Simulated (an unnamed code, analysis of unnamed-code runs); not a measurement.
# TlF3 (Pnma), nudged elastic band: V_F hop (2.6 Å) (q = +1), part 5 of 5

How high is the barrier when F changes place in TlF3 (Pnma)? The case: V_F hop (2.6 Å), charge +1, in a cell of 64 host atoms with 1 F taken out.

unnamed code; plane-wave PAW DFT, PBEsol; nudged elastic band between two relaxed defect structures at fixed charge in a uniform background.

So far, barrier forward (eV): step 4 (nudged elastic band, charge +1, PBEsol) 0.194; step 6 (barrier from single points, PBEsol, denser k-mesh) 0.215; step 8 (barrier from single points, r2SCAN) 0.210.

## Step 9: Single point at the top of the path, PBEsol (continued)

Level of this step: plane-wave PAW DFT, PBEsol; single point of a defect supercell on a structure of the PBEsol path (unnamed code).

Electrostatic potential energy in the ac plane at fractional y = 0.249, through the centre, with atoms of Tl and F within 0.45 Å of it. With pseudopotentials it is smooth inside the atoms' cores, unlike the true potential.

Ten even steps from '_' (-38 eV) to '@' (12 eV), each cell a mean:
```
%%**====**%%@@@@%%%%%%%%@@@@@@@@@@@@@@@@@@@@@@@@@@@@@@@@@@
##--....==##%%**::::**@@@@@@@@@@@@@@%%****##%%@@@@@@@@@@@@
##--__..==##%%--____==@@@@@@@@@@@@##--....--**%%@@@@@@@@%%
%%**==++##%%@@**::--##@@@@@@@@@@%%++________==%%##====##@@
@@%%%%%%%%@@@@@@%%%%%%%%@@@@@@@@%%==________++%%--____--@@
@@@@**--++%%@@%%**==--++##@@@@@@%%##--..::==##%%++....**@@
@@%%::____**%%**::____..**%%@@@@@@%%%%####%%@@@@@@####%%@@
@@%%--..::%%%%++..______++%%@@@@@@@@@@%%****%%@@%%######%%
%%@@%%##%%@@%%**--__..--##@@@@@@@@@@@@--__..**%%##==::--**
%%@@@@@@@@@@@@%%##****%%@@@@@@@@@@@@%%::__..**%%++..__..==
%%@@@@@@@@@@##==++%%@@@@@@@@@@@@@@@@@@##++##@@%%**::..--**
@@@@@@@@@@%%..__..##@@@@@@@@@@@@%%%%%%@@@@@@@@@@%%****##%%
@@@@@@@@@@%%::__--%%@@@@@@@@@@##**==++##%%@@@@@@@@@@%%@@@@
@@@@@@@@%%%%##**%%@@@@@@@@@@%%++::..::**%%%%==::++@@@@@@@@
@@@@%%**====**%%@@@@@@@@@@@@%%++..__::**%%++____::%%@@@@@@
@@%%**::____..**%%@@##++##@@%%##++==**%%@@##::..++@@@@@@@@
@@%%++________++%%**..__::%%@@%%%%%%%%@@@@@@%%##%%@@@@@@@@
@@%%**::____--##%%**..__--%%@@@@%%++++%%@@%%##**++**%%@@@@
@@@@%%##++**##%%@@@@##**%%@@@@@@==____==%%##--____::**%%@@
@@@@@@@@%%####%%@@@@%%####%%%%%%==____++%%++________==%%@@
@@@@@@@@**..__==%%%%**--::==##%%%%**##@@%%++______..++%%@@
@@@@@@@@==____--%%##--____::**%%@@@@@@@@@@##==::--++%%@@@@
@@@@@@@@##====%%@@##==....==##@@@@@@@@@@@@@@%%%%%%%%@@@@@@
@@%%%%%%%%@@@@@@@@%%##****##%%@@@@@@@@@@@@@@@@@@@@@@@@@@@@
```
Columns run along a (10.4 Å; values clipped at the 3rd and 97th percentile), rows up along c (10.4 Å). Atoms in or near the plane, at fractional coordinates: Tl at (0.37, 0.71), Tl at (0.84, 0.18), Tl at (0.13, 0.29), Tl at (0.66, 0.82), F at (0.38, 0.29), F at (0.89, 0.80), F at (0.25, 0.50), F at (0.30, 0.89), F at (0.79, 0.38), F at (0.20, 0.11), F at (0.71, 0.62), F at (0.12, 0.71), F at (0.61, 0.20).

ELF in the ac plane at fractional y = 0.249, through the centre, with atoms of Tl and F within 0.45 Å of it. It is the smooth field of the valence electrons, not physical close to the nuclei.

Ten even steps from '_' (0.01) to '@' (0.79), each cell a mean:
```
..------::..__--****--..____..::..________________________
::==------..--%%@@@@@@==____......__..::::::..____________
::==------..++@@##%%@@++__________::--::::--::..::++++--..
..------::..==%%@@@@##--________..--::____::--::##@@@@%%--
__..::----..__--==--::..______....--::____::::==@@####@@++
__==%%@@@@**....::------..______..::--------..==@@@@@@@@--
..##@@##%%@@::::--::..--::..______....::::::....==****--__
..##@@@@@@##..----____::::..________--**%%%%++......::::..
..--##%%##::__::--::::--..________..##@@%%%%%%--::----==--
..__....____::::::::::..__________::%%@@%%%%%%::----::--==
..______..**@@@@%%++..______________==%%@@%%==..--==------
________--@@@@##@@@@--__________......::::..____..::--::..
________::%%@@%%@@%%--________::------::__..==++==....____
________..--++####--________..--------::::**@@@@@@**..____
____..::----::....__::==--....--==----::--@@%%##@@%%::____
__..::--....----..==@@@@@@==..::----::..::%%@@@@@@**..____
__..--::____----::%%@@##@@##..__..::::..__--++++--..______
__..::--::----::::%%@@%%@@**....**%%%%**::..::::::::..____
____..::::::::....==##%%**::__==@@%%%%@@==::--::::----....
______..--**##++..__..::::....++@@%%%%@@----::____::--....
______==@@@@%%@@++..::------::::##@@%%++..----__..::::..__
______**@@%%##@@++::----::==--....--::..__::------::..____
..____--%%@@@@##::..--------::______________........__..::
__......::----..__..::----::..________________________....
```
Columns run along a (10.4 Å), rows up along c (10.4 Å). Atoms in or near the plane, at fractional coordinates: Tl at (0.37, 0.71), Tl at (0.84, 0.18), Tl at (0.13, 0.29), Tl at (0.66, 0.82), F at (0.38, 0.29), F at (0.89, 0.80), F at (0.25, 0.50), F at (0.30, 0.89), F at (0.79, 0.38), F at (0.20, 0.11), F at (0.71, 0.62), F at (0.12, 0.71), F at (0.61, 0.20).

Valence density in the ac plane at fractional y = 0.249, through the centre, with atoms of Tl and F within 0.45 Å of it. It is the smooth field of the valence electrons, not physical close to the nuclei.

Ten steps, logarithmic in the rise over the least value, from '0' (0 e/Å³) to '9' (11 e/Å³), each cell a mean:
```
13443212343211011001111000000
35664335885200011123321000001
35664337996200001256653112221
23443235774100012478874246752
12333212332100012478864379973
12576422345421011356642368852
14899523577631000123321134431
24787424677642000024553123332
22444213566531000037985334553
21110123343210000147985346664
10000256631000000125653235653
00001489851000001222211123331
00001489741000123442112332110
00012345420000145653246763100
01234542111211245653369984100
01357763235653234432257863000
02468864358984212332124431000
01356653258974113664223443210
11134432135542136996335775321
00013453212332236996347887421
00025886323554324553246876411
00036997335665311111124554210
00024764224664210000012221111
11122321123332100000011100000
```
Columns run along a (10.4 Å), rows up along c (10.4 Å). Atoms in or near the plane, at fractional coordinates: Tl at (0.37, 0.71), Tl at (0.84, 0.18), Tl at (0.13, 0.29), Tl at (0.66, 0.82), F at (0.38, 0.29), F at (0.89, 0.80), F at (0.25, 0.50), F at (0.30, 0.89), F at (0.79, 0.38), F at (0.20, 0.11), F at (0.71, 0.62), F at (0.12, 0.71), F at (0.61, 0.20).

The distance between the highest filled and the lowest empty level goes from 1.33 eV at the start to 1.20 eV at the top.

## Step 10: What came out

```
barrier forward                                   : 0.19 eV
barrier backward                                  : 0.19 eV
end less start                                    : 0.00 eV
hop length                                        : 2.34 Å
band iterations, as the log counts them           : 6
barrier from single points, PBEsol, denser k-mesh : 0.21 eV
barrier from single points, r2SCAN                : 0.21 eV
```

What this shows: The top of the band lies 0.19 eV above the start and 0.19 eV above the end, which are alike in energy and neighbours. On the mesh of more k-points the top lies 0.21 eV above the start and 0.21 eV above the end, so the band's own sampling is not converged. At the top F21 stands 2.13 Å from its nearest Tl, 0.08 Å closer than at the start. Across functionals on this path (PBEsol 0.194 and r2SCAN 0.210 eV) the forward values spread by 0.016 eV. No image-charge correction is applied; it largely cancels along a path if the charge stays localised alike. Limits: sampling at the zone centre alone can move energies of charged and open-shell states by tenths of an eV or more in cells of this size; spin–orbit coupling, which can matter with heavy atoms, is left out.

Wall times in the study that this comes from, which may hold more runs than are used here (unnamed code), all on 8 threads of Arm Neoverse V2, shared host:

| run | level | formula | atoms | charge | k-mesh | cutoff | runs | wall time |
| --- | --- | --- | --- | --- | --- | --- | --- | --- |
| cell relaxation | PBEsol | TlF3 | 16 | 0 | 5×4×6 | 420 eV | 1 | 41 s |
| relaxation of atoms | PBEsol | Tl16F47 | 63 | +1 | 1×1×1 | 420 eV | 2 | 23 to 24 s each |
| nudged elastic band | PBEsol | Tl16F47 | 63 | +1 | 1×1×1 | 420 eV | 1 | 4.2 min |
| SCF | PBEsol | Tl16F47 | 63 | +1 | 2×2×2 | 420 eV | 3 | 30 to 34 s each |
| SCF | r2SCAN | Tl16F47 | 63 | +1 | 1×1×1 | 500 eV | 3 | 7.6 to 8.2 s each |
| SCF | PBEsol | Tl16F47 | 63 | +1 | 1×1×1 | 420 eV | 1 | 6.9 s |
| relaxation of atoms | PBEsol, spin-polarised | Tl16F47 | 63 | 0 | 1×1×1 | 420 eV | 2 | 36 to 40 s each |
| nudged elastic band | PBEsol, spin-polarised | Tl16F47 | 63 | 0 | 1×1×1 | 420 eV | 1 | 9.2 min |
| SCF | PBEsol, spin-polarised | Tl16F47 | 63 | 0 | 2×2×2 | 420 eV | 2 | 81 to 84 s each |
| SCF | r2SCAN, spin-polarised | Tl16F47 | 63 | 0 | 1×1×1 | 500 eV | 3 | 22 to 23 s each |

[Logs are printed without paths, hosts, clocks, repeated set-up lines and the standing remarks that a program may print on its own settings, such as how far it seeks lower states.]

[Hosts, paths, dates, database ids (printed as entryN), source tags and the programs' standing remarks are cut or masked in the printed files.]
